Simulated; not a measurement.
# AcBr3: photoexcited carriers and the lattice

What does a dense electron–hole plasma do to the lattice of AcBr3?

Method: DFT PBEsol, scalar-relativistic, plane waves, PAW.

The database entry behind the starting cell is an old determination (1948), so it need not match the best structure at ambient conditions.

## 1. The structure

It takes space group P6_3/m (No. 176, hexagonal). The conventional cell has a = 8.070 Å, b = 8.070 Å, c = 4.690 Å, α = 90.00°, β = 90.00°, γ = 120.00°. Nearest to Ac lie 9 Br at 3.20 to 3.22 Å. Nearest to Br lie 3 Ac at 3.20 to 3.22 Å. Farther neighbours and most contacts between anions are not listed.

As a file:

```cif
data_structure
_symmetry_space_group_name_H-M 'P6_3/m'
_symmetry_Int_Tables_number 176
_cell_length_a 8.0700
_cell_length_b 8.0700
_cell_length_c 4.6900
_cell_angle_alpha 90.000
_cell_angle_beta 90.000
_cell_angle_gamma 120.000
_cell_volume 264.52
loop_
_atom_site_label
_atom_site_type_symbol
_atom_site_symmetry_multiplicity
_atom_site_Wyckoff_symbol
_atom_site_fract_x
_atom_site_fract_y
_atom_site_fract_z
_atom_site_occupancy
Ac1 Ac 2 c 0.33333 0.66667 0.25000 1
Br1 Br 6 h 0.37500 0.29200 0.25000 1
```

## 2. Run at the given cell

The cell keeps its given size, so that the results do not carry the functional's error in volume. The ions relax in it.

input.yaml

```yaml
crystal:
  lattice:
    - [8.07, 0.0, 0.0]
    - [-4.035, 6.988825, 0.0]
    - [0.0, 0.0, 4.69]
  atoms:
    - { symbol: Ac, position: [0.333333, 0.666667, 0.25] }
    - { symbol: Ac, position: [0.666667, 0.333333, 0.75] }
    - { symbol: Br, position: [0.375, 0.292, 0.25] }
    - { symbol: Br, position: [0.083, 0.375, 0.75] }
    - { symbol: Br, position: [0.708, 0.083, 0.25] }
    - { symbol: Br, position: [0.625, 0.708, 0.75] }
    - { symbol: Br, position: [0.917, 0.625, 0.25] }
    - { symbol: Br, position: [0.292, 0.917, 0.75] }
kpoints:
  mp_grid: { grid: [3, 3, 6] }
hamiltonian:
  xc: pbesol
scf:
  occupations: { method: gaussian, width: 0.02 }
output:
  forces: true
  stress: true
  eigenvalues: true
  populations: true
  write_density: true
  write_potential: true
  elf: true
  volumetric_format: npy
relax:
  adjacent_minimum: "off"
  f_tol: 0.001
  max_steps: 60
```

On the command line:

```console
$ dft run input.yaml --threads 4 --pin off --max-ram 9216MiB --backend cpu --events-out ev --progress --plain --runs-dir out
```

Numbers of over 12 decimals in the logs are rounded to 6 here.

The program printed:

```text
Warning: the atoms were moved onto the symmetric positions of the space group found under crystal.symmetry.tolerance 1.0e-5 (fractional; no operation is sought that the atoms, as they stand in a round, miss by more than twice it, and no atom is moved by as much as it), and the run uses the moved positions. Before a round's move an operation carried an atom to 8.07e-6 Å from where it should land, the largest such dist [...]
Warning: output.stress: scf.convergence.dr2_threshold = 1e-9 eV (the default of a walk held to its f_tol) is looser than the 8e-10 eV advised for a printed stress (1e-10 eV for each atom of the cell: 8). What an SCF threshold leaves in a stress goes as its square root, and in the free energy as the threshold itself, and one threshold admits the most on a small cell: [figures from the program's tests cut] Every solve  [...]
Ac: projections on atomic orbitals take those of the free atom [Xe 4f14] 5d10 5f0 6s2 6p6 6d1 7s2, of charge +0.00 (hamiltonian.pseudopotentials.projection_atoms); the dataset's partial waves leave at most 8.6e-6 of an orbital's norm unspanned inside its sphere
Engine: dft, aarch64-unknown-linux-gnu
Pseudopotentials: kind: paw
Pseudopotential: Ac, paw, valence charge 21, recommended cutoff 590 eV (normal), Ac.paw
Pseudopotential: Br, paw, valence charge 7, recommended cutoff 420 eV (normal), Br.paw
Functional definition: PBEsol
  exchange = pbesol_x
  correlation = pbesol_c
Crystal: 8 atoms, lattice volume = 264.515 Å³
Basis set: ecut = 590 eV, 8635 PW (Γ), exchange–correlation on 144×144×90 points (8 copies of the dense FFT grid, shifted against one another)
Bands: 51, of which v1, the nominal top of the filled ones, is band 42 counted from 1 (41 counted from 0)
Symmetry: 12 space group operations
Space group: P63/m (ITA 176), of the structure as read, at distance tolerance 6.4e-5 Å
k-points: 12 of 54
Non-local potential: Ac, projectors of the file, l = 0: 3, l = 1: 3, l = 2: 3, l = 3: 3
Non-local potential: Br, projectors of the file, l = 0: 2, l = 1: 2, l = 2: 2
PAW form: soft (Blöchl's): semilocal exchange-correlation on the pseudo side does not see the compensation charge
PAW frozen core: Ac, regenerated for the run's functional, and the local potential with it (the file was generated under x = pbe(κ = 0.804, μ = 0.219515), c = pbe(β = 0.066725))
PAW frozen core: Br, regenerated for the run's functional, and the local potential with it (the file was generated under x = pbe(κ = 0.804, μ = 0.219515), c = pbe(β = 0.066725))
PAW one-centre angular grid: Ac, 590 points (default); XC on 64 Gauss nodes
PAW one-centre angular grid: Br, 110 points (default); XC on 64 Gauss nodes
Initial density: superposition of atomic densities (chi_scale 0.1, normalization cell, long waves kept (reshape's long-wave potential 0.07 eV rms))
Initial wavefunctions: pseudopotential atomic-orbital guess
Functional: x = pbesol(κ = 0.804, μ = 0.123457), c = pbesol(β = 0.046)
SCF iter   1: F=—  HF=-48160.373046 eV  |F-HF|=—  |Δ(HF+E_count)|=         —  Δρ=6.12e-2  dr2=3.38e1  ethr=3.10e-3  ⟨swp⟩=19.3  Hψ=4519  notcnv=0
preconditioner: auto → Resta (q_TF=auto, 2.254 Å⁻¹)  ε∞=4.6  [insulator: Δε(μ)=1.895 eV  Ē_g=9.265 eV  σ=0.020 eV  W_gap=1.00  n_scr=56 (ndim 8)  ℏωp=17.7 eV  f_vac=0.064  D(μ)=0.00/eV (n_scr^D=0)  ε∞_Penn≈4.6]
SCF iter   2: F=—  HF=-48152.922721 eV  |F-HF|=—  |Δ(HF+E_count)|=    7.45e0  Δρ=1.51e-2  dr2=1.70e0  ethr=3.10e-3  ⟨swp⟩=8.4  Hψ=2110  notcnv=0  defer=55
SCF iter   3: F=—  HF=-48152.430418 eV  |F-HF|=—  |Δ(HF+E_count)|=   4.92e-1  Δρ=7.26e-3  dr2=3.17e-1  ethr=2.02e-3  ⟨swp⟩=6.2  Hψ=1159  notcnv=0  defer=51
SCF iter   4: F=—  HF=-48152.337574 eV  |F-HF|=—  |Δ(HF+E_count)|=   9.28e-2  Δρ=1.61e-3  dr2=9.70e-3  ethr=3.77e-4  ⟨swp⟩=6.1  Hψ=1247  notcnv=0  defer=53
SCF iter   5: F=—  HF=-48152.343511 eV  |F-HF|=—  |Δ(HF+E_count)|=   5.94e-3  Δρ=4.35e-4  dr2=1.45e-3  ethr=1.15e-5  ⟨swp⟩=5.2  Hψ=1099  notcnv=0  defer=49
SCF iter   6: F=—  HF=-48152.345360 eV  |F-HF|=—  |Δ(HF+E_count)|=   1.85e-3  Δρ=1.33e-4  dr2=9.95e-5  ethr=1.73e-6  ⟨swp⟩=2.8  Hψ=922  notcnv=0  defer=48
SCF iter   7: F=—  HF=-48152.345483 eV  |F-HF|=—  |Δ(HF+E_count)|=   1.22e-4  Δρ=5.15e-5  dr2=1.46e-5  ethr=1.18e-7  ⟨swp⟩=2.4  Hψ=1009  notcnv=0  defer=47
SCF iter   8: F=—  HF=-48152.345497 eV  |F-HF|=—  |Δ(HF+E_count)|=   1.46e-5  Δρ=1.51e-5  dr2=1.71e-6  ethr=1.74e-8  ⟨swp⟩=3.4  Hψ=1035  notcnv=0  defer=47
SCF iter   9: F=-48152.345498 eV  HF=-48152.345498 eV  |F-HF|=2.18e-8  |Δ(HF+E_count)|=   1.20e-6  Δρ=2.97e-6  dr2=5.22e-8  ethr=1.19e-10  ⟨swp⟩=30.2  Hψ=7697  notcnv=0
SCF 1 converged in 9 iterations: F = -48152.345498 eV  dr2 = 5.22e-8
  greatest PAW one-centre occupation: 0.994 electrons in one spin orbital (limit 2), on the Ac atom at site 1 (counted from 0), in its partial waves of l = 2
relax step   1: F+E_penalty+E_count = -48152.34549827 eV  Δ(F+E_penalty+E_count) = +0.000e0 eV  max|allowed force component| = 3.205e-1 eV/Å  Δτ_max = 0.0000 Å  (9 SCF iters, dr2 threshold 1.00e-7 eV, accepted)
Initial density: handed on by an earlier stage of this run
Initial wavefunctions: those handed on with the density
iter 1 solved again at ethr=3.83e-5 eV; its pass at ethr=3.10e-3 eV (dr2=3.21e-2 eV) is discarded
SCF iter   1: F=—  HF=-48152.438220 eV  |F-HF|=—  |Δ(HF+E_count)|=         —  Δρ=2.65e-3  dr2=3.05e-2  ethr=3.83e-5  ⟨swp⟩=3.9  Hψ=2472  notcnv=0  defer=27
preconditioner: auto → Resta (q_TF=auto, 2.254 Å⁻¹)  ε∞=3.3  [insulator: Δε(μ)=4.012 eV  Ē_g=11.537 eV  σ=0.020 eV  W_gap=1.00  n_scr=56 (ndim 8)  ℏωp=17.7 eV  f_vac=0.101  D(μ)=0.00/eV (n_scr^D=0)  ε∞_Penn≈3.3]
SCF iter   2: F=—  HF=-48152.430393 eV  |F-HF|=—  |Δ(HF+E_count)|=   7.83e-3  Δρ=1.28e-3  dr2=6.65e-3  ethr=3.64e-5  ⟨swp⟩=2.2  Hψ=853  notcnv=0  defer=27
SCF iter   3: F=—  HF=-48152.428711 eV  |F-HF|=—  |Δ(HF+E_count)|=   1.68e-3  Δρ=2.56e-4  dr2=2.99e-4  ethr=7.91e-6  ⟨swp⟩=2.4  Hψ=903  notcnv=0  defer=27
SCF iter   4: F=—  HF=-48152.428592 eV  |F-HF|=—  |Δ(HF+E_count)|=   1.20e-4  Δρ=5.02e-5  dr2=1.86e-5  ethr=3.56e-7  ⟨swp⟩=2.8  Hψ=1007  notcnv=0  defer=27
SCF iter   5: F=-48152.428616 eV  HF=-48152.428612 eV  |F-HF|=3.44e-6  |Δ(HF+E_count)|=   2.09e-5  Δρ=1.70e-5  dr2=1.49e-6  ethr=7.64e-9  ⟨swp⟩=25.7  Hψ=7365  notcnv=0
SCF 2 converged in 5 iterations: F = -48152.428616 eV  dr2 = 1.49e-6
relax step   2: F+E_penalty+E_count = -48152.42861594 eV  Δ(F+E_penalty+E_count) = -8.312e-2 eV  max|allowed force component| = 4.518e-2 eV/Å  Δτ_max = 0.0971 Å  (5 SCF iters, dr2 threshold 6.42e-6 eV, accepted)
SCF iter   1: F=—  HF=-48152.430336 eV  |F-HF|=—  |Δ(HF+E_count)|=         —  Δρ=3.13e-4  dr2=3.89e-4  ethr=4.75e-6  ⟨swp⟩=4.1  Hψ=1491  notcnv=0  defer=29
preconditioner: auto → Resta (q_TF=auto, 2.254 Å⁻¹)  ε∞=3.3  [insulator: Δε(μ)=4.023 eV  Ē_g=11.540 eV  σ=0.020 eV  W_gap=1.00  n_scr=56 (ndim 8)  ℏωp=17.7 eV  f_vac=0.098  D(μ)=0.00/eV (n_scr^D=0)  ε∞_Penn≈3.3]
SCF iter   2: F=—  HF=-48152.430246 eV  |F-HF|=—  |Δ(HF+E_count)|=   9.03e-5  Δρ=1.54e-4  dr2=8.04e-5  ethr=4.63e-7  ⟨swp⟩=2.0  Hψ=894  notcnv=0  defer=29
SCF iter   3: F=—  HF=-48152.430091 eV  |F-HF|=—  |Δ(HF+E_count)|=   1.55e-4  Δρ=3.24e-5  dr2=3.61e-6  ethr=9.57e-8  ⟨swp⟩=2.0  Hψ=807  notcnv=0  defer=29
SCF iter   4: F=—  HF=-48152.430092 eV  |F-HF|=—  |Δ(HF+E_count)|=   1.03e-7  Δρ=5.77e-6  dr2=1.51e-7  ethr=4.30e-9  ⟨swp⟩=2.0  Hψ=900  notcnv=0  defer=29
SCF iter   5: F=-48152.430092 eV  HF=-48152.430092 eV  |F-HF|=2.09e-8  |Δ(HF+E_count)|=   7.71e-8  Δρ=1.73e-6  dr2=2.31e-8  ethr=1.52e-10  ⟨swp⟩=20.0  Hψ=5350  notcnv=0
SCF 3 converged in 5 iterations: F = -48152.430092 eV  dr2 = 2.31e-8
relax step   3: F+E_penalty+E_count = -48152.43009163 eV  Δ(F+E_penalty+E_count) = -1.476e-3 eV  max|allowed force component| = 1.151e-3 eV/Å  Δτ_max = 0.0111 Å  (5 SCF iters, dr2 threshold 1.28e-7 eV, accepted)
[...]
relax step   4: F+E_penalty+E_count = -48152.43009163 eV  Δ(F+E_penalty+E_count) = -6.985e-9 eV  max|allowed force component| = 1.149e-3 eV/Å  Δτ_max = 0.0000 Å  (3 SCF iters, accepted)
SCF iter   1: F=—  HF=-48152.430095 eV  |F-HF|=—  |Δ(HF+E_count)|=         —  Δρ=7.82e-6  dr2=1.45e-7  ethr=3.00e-9  ⟨swp⟩=2.8  Hψ=1234  notcnv=0
SCF iter   2: F=—  HF=-48152.430093 eV  |F-HF|=—  |Δ(HF+E_count)|=   2.21e-6  Δρ=4.49e-6  dr2=5.07e-8  ethr=1.72e-10  ⟨swp⟩=1.9  Hψ=841  notcnv=0
SCF iter   3: F=-48152.430093 eV  HF=-48152.430093 eV  |F-HF|=1.09e-10  |Δ(HF+E_count)|=   4.10e-9  Δρ=4.45e-7  dr2=5.32e-10  ethr=1.19e-12  ⟨swp⟩=11.9  Hψ=4819  notcnv=0
SCF 5 converged in 3 iterations: F = -48152.430093 eV  dr2 = 5.32e-10
relax step   5: F+E_penalty+E_count = -48152.43009265 eV  Δ(F+E_penalty+E_count) = -1.017e-6 eV  max|allowed force component| = 4.133e-5 eV/Å  Δτ_max = 0.0003 Å  (3 SCF iters, accepted)
SCF converged after 3 iterations
Free energy (F): -48152.430093 eV
Harris-Foulkes:  -48152.430093 eV  (|F-HF|=1.09e-10)
Internal energy: -48152.430093 eV  (E = F + TS)
E sigma→0 (E₀):  -48152.430093 eV
Fermi energy:    7.009444 eV
--- Per-component energies (eV) ---
  E_band       = -1540.920733
  E_kinetic    = 1596.386661
  E_local      = -10074.540376  (includes V_loc(G=0)·N_el)
  E_nonlocal   = 1691.478794
  E_hartree    = 3632.359554
  E_xc         = -2799.697489
  E_vxc        = -1074.458201  (∫ρ·V_xc dr)
  E_paw        = -36175.098553  (= ΣΔE_a)
  E_vpaw       = -944.508768  (= ΣTr[D̂ρ^β])
  E_aug_tail   = 0.001582  (compensation charges beyond the density's cutoff)
  E_ewald      = -6024.349506
  E_core_change = 1.029240  (= ΣΔE_core)
  E_smearing   = -0.000000  (= −TS)
  E_closure    = 0.000000  (closes the sum)
  Σ components = -48152.430093   (vs F -48152.430093, Δ=0.00e0)
--- Forces (eV/Å), atoms counted from 1 ---
  atom   1  Ac    -0.00000000     0.00000000     0.00000000
  atom   2  Ac     0.00000000    -0.00000000     0.00000000
  atom   3  Br     0.00002794    -0.00003160     0.00000000
  atom   4  Br     0.00004133     0.00000840     0.00000000
  atom   5  Br     0.00001339     0.00004000     0.00000000
  atom   6  Br    -0.00002794     0.00003160     0.00000000
  atom   7  Br    -0.00004133    -0.00000840     0.00000000
  atom   8  Br    -0.00001339    -0.00004000     0.00000000
  max |Σ_I F_I| component: 3.46e-18 eV/Å
--- Stress (GPa, compression-positive) ---
       -0.330178       0.000000       0.000000
       -0.000000      -0.330178       0.000000
        0.000000       0.000000      -0.585004
  P = ⅓ Tr σ = -0.4151 GPa (-4.151 kbar)
--- Band table (eV; the first three rows and the last of 12) ---
  k-point 0: bands = [... 38 lower, 4.4781, 4.9399, 4.9989, 4.9989, 9.0199, 9.6353, 9.6353, 9.7746, ... 5 higher]
  k-point 1: bands = [... 38 lower, 4.4384, 4.4879, 4.8380, 4.8380, 9.2208, 9.5997, 9.5997, 10.2247, ... 5 higher]
  k-point 2: bands = [... 38 lower, 4.3309, 4.3309, 4.6279, 4.6279, 9.6932, 9.8291, 9.8291, 10.3780, ... 5 higher]
  k-point 11: bands = [... 38 lower, 4.5777, 4.5777, 4.6954, 4.6954, 10.3637, 10.3637, 10.4210, 10.4210, ... 5 higher]
--- Relaxed structure (5 steps of the walk, 5 accepted, 0 SCFs on fresh bases) ---
  F+E_penalty+E_count = -48152.43009265 eV   max|allowed force component| = 4.133e-5 eV/Å
  atoms:
    - { symbol: Ac, position: [0.333333, 0.666667, 0.25] }
    - { symbol: Ac, position: [0.666667, 0.333333, 0.75] }
    - { symbol: Br, position: [0.386838, 0.301080, 0.25] }
    - { symbol: Br, position: [0.085758, 0.386838, 0.75] }
    - { symbol: Br, position: [0.698920, 0.085758, 0.25] }
    - { symbol: Br, position: [0.613162, 0.698920, 0.75] }
    - { symbol: Br, position: [0.914242, 0.613162, 0.25] }
    - { symbol: Br, position: [0.301080, 0.914242, 0.75] }
--- Löwdin populations: 8 sites ---
  site symbol       q [e]
     0     Ac     20.8879
     1     Ac     20.8879
     2     Br      7.0124
     3     Br      7.0124
     4     Br      7.0124
     5     Br      7.0124
     6     Br      7.0124
     7     Br      7.0124
  spilling = 0.001783 (of n_electrons = 84.000000)
```

The job ended after 24 s (4 threads of Arm Neoverse V2, shared host; peak memory 1.4 GiB; 93 s of CPU time).

Step by step:

```
step  energy less that of the first step (eV)  largest force component (eV/Å)
   1                                   0.0000                          0.3205
   2                                  -0.0831                          0.0452
   3                                  -0.0846                          0.0012
   4                                  -0.0846                          0.0011
   5                                  -0.0846                          0.0000
```

Forces are held to the 12 operations that the run works with; a distortion that breaks them can't arise in this run.

The atoms that moved most (Å):

```
atom      dx      dy     dz  length
 Br7   0.026  -0.083  0.000   0.087
 Br5  -0.084   0.019  0.000   0.087
 Br3   0.059   0.063  0.000   0.087
 Br4  -0.026   0.083  0.000   0.087
 Br8   0.084  -0.019  0.000   0.087
 Br6  -0.059  -0.063  0.000   0.087
```

The relaxed structure:

```cif
data_structure
_symmetry_space_group_name_H-M 'P 1'
_symmetry_Int_Tables_number 1
_cell_length_a 8.0700
_cell_length_b 8.0700
_cell_length_c 4.6900
_cell_angle_alpha 90.000
_cell_angle_beta 90.000
_cell_angle_gamma 120.000
_cell_volume 264.52
loop_
_atom_site_label
_atom_site_type_symbol
_atom_site_fract_x
_atom_site_fract_y
_atom_site_fract_z
_atom_site_occupancy
Ac1 Ac 0.33333 0.66667 0.25000 1
Ac2 Ac 0.66667 0.33333 0.75000 1
Br3 Br 0.38684 0.30108 0.25000 1
Br4 Br 0.08576 0.38684 0.75000 1
Br5 Br 0.69892 0.08576 0.25000 1
Br6 Br 0.61316 0.69892 0.75000 1
Br7 Br 0.91424 0.61316 0.25000 1
Br8 Br 0.30108 0.91424 0.75000 1
```

Numbers from this step:

- free energy: -48152.4301 eV
- pressure: -0.4151 GPa
- energy per atom: -6019.0538 eV
- volume per atom: 33.06 Å³/atom
- VBM k: 0, 0, 0
- CBM k: 0, 0, 0
- gap on the ground-state mesh: 4.021 eV
- direct gap on the ground-state mesh: 4.021 eV

Valence density in the ab plane at fractional z = 0.250, with atoms of Ac and Br within 0.2 Å of it. It is the smooth field of the valence electrons, not physical close to the nuclei.

Ten steps, logarithmic in the rise over the least value, from '_' (0 e/Å³) to '@' (17 e/Å³), each cell a mean:
```
____________________....::--====--::..________
________________........::::::::....__________
______________....................____________
......______....::--::::......______________..
::..........::--==++==--....____________....::
--::::....::==**####++--....__________..::----
==--::..::==**%%%%%%++--..__________..::--====
==--::..::++%%@@@@%%++::..__________::--==--==
==--::::--**%%%%%%++--....________..--==--::--
--::..::--++****++--....________..::--==----==
::......--======::::........__....::--======--
........::::::::..::::::..........::--------::
______..........::------::........::::::::....
__________....::--======--::................__
__________..::--==--====--::..__..........____
________....--==--::====--....__..........____
________..::====----==--::........::::......__
________..::========--::......::::----::....__
________..::--==----::......::--======--::..__
________..::::::::........::--==--====--::..__
________............__....--==--::--==--..____
______________________..::--==----==--::..____
______________________..::--======--::..______
```
Columns run along a (8.1 Å), rows up along b (8.1 Å). Atoms in or near the plane, at fractional coordinates: Ac at (0.33, 0.67), Br at (0.39, 0.30), Br at (0.70, 0.09), Br at (0.91, 0.61).

Electrostatic potential energy in the ab plane at fractional z = 0.250, with atoms of Ac and Br within 0.2 Å of it. With pseudopotentials it is smooth inside the atoms' cores, unlike the true potential.

Ten even steps from '0' (-72 eV) to '9' (12 eV), each cell a mean:
```
99999999999998778999999
99999999999999999999999
99999999988999999999999
99999998877889999999999
99999987545789999999999
89999852003689999999988
58998612802789999999743
48987329805899999997200
58986214137899999983000
89986301478999999972003
99987656789999999973247
99988888899999999987789
99999999988899999999999
99999999754689999999999
99999997201489999999999
99999983001589999999999
99999961003799999999999
99999962137999999889999
99999986689999985458999
99999999999999730038999
99999999999998400048999
99999999999997200279999
99999999999997313799999
```
Columns run along a (8.1 Å; values clipped at the 3rd and 97th percentile), rows up along b (8.1 Å). Atoms in or near the plane, at fractional coordinates: Ac at (0.33, 0.67), Br at (0.39, 0.30), Br at (0.70, 0.09), Br at (0.91, 0.61).

ELF in the ab plane at fractional z = 0.250, with atoms of Ac and Br within 0.2 Å of it. It is the smooth field of the valence electrons, not physical close to the nuclei.

Ten even steps from '_' (0.00) to '@' (0.90), each cell a mean:
```
____________________..++%%@@@@@@@@%%**--______
____________________..--**%%%%%%##++::________
--::..____________....::--==++==--..______..::
**++--..______::==++++--........________..==**
%%%%**::__..==########**::____________::**%%%%
@@@@##--..==##**==++####--__________::**@@@@@@
@@@@##::::##**::__::##**::________..++@@@@%%%%
%%@@**::++##--____==##++..________==%%@@**::::
@@@@==::##**::__--##**::________..**@@##..__::
@@##::--####****##**::__________--##@@++__..##
%%--..::**######++::::----::____==%%@@##**%%@@
==..__..==++==--::==**####==....--##@@@@@@@@##
..______......--**@@@@@@%%**::..--**%%%%##**==
__________..==%%@@@@%%@@@@##::__..--====--..__
__________==%%@@**::--%%@@**::____....________
________::##@@##..__--%%%%++..__....::::..____
______..++%%@@++__..**@@**::..::==******==::__
______::##@@@@##++##@@##--..--##%%@@@@%%##==..
______==##@@@@@@@@@@##--..--##@@%%%%@@@@%%++..
____..==##%%@@@@%%**::__::##@@**::::%%@@%%++..
____..--**####**==..__..**@@%%..__::@@@@%%==__
______..::--::..______--%%@@**__..**@@@@**::__
____________________..++%%@@##++##@@@@##--____
```
Columns run along a (8.1 Å), rows up along b (8.1 Å). Atoms in or near the plane, at fractional coordinates: Ac at (0.33, 0.67), Br at (0.39, 0.30), Br at (0.70, 0.09), Br at (0.91, 0.61).

(Part 1 of 3 ends here.)

[Launcher and loader lines and one remark on files are left out of these logs.]

[Logs are printed without paths, hosts, clocks, repeated set-up lines and the standing remarks that a program may print on its own settings, such as how far it seeks lower states.]

[Hosts, paths, dates, database ids (printed as entryN), source tags and the programs' standing remarks are cut or masked in the printed files.]
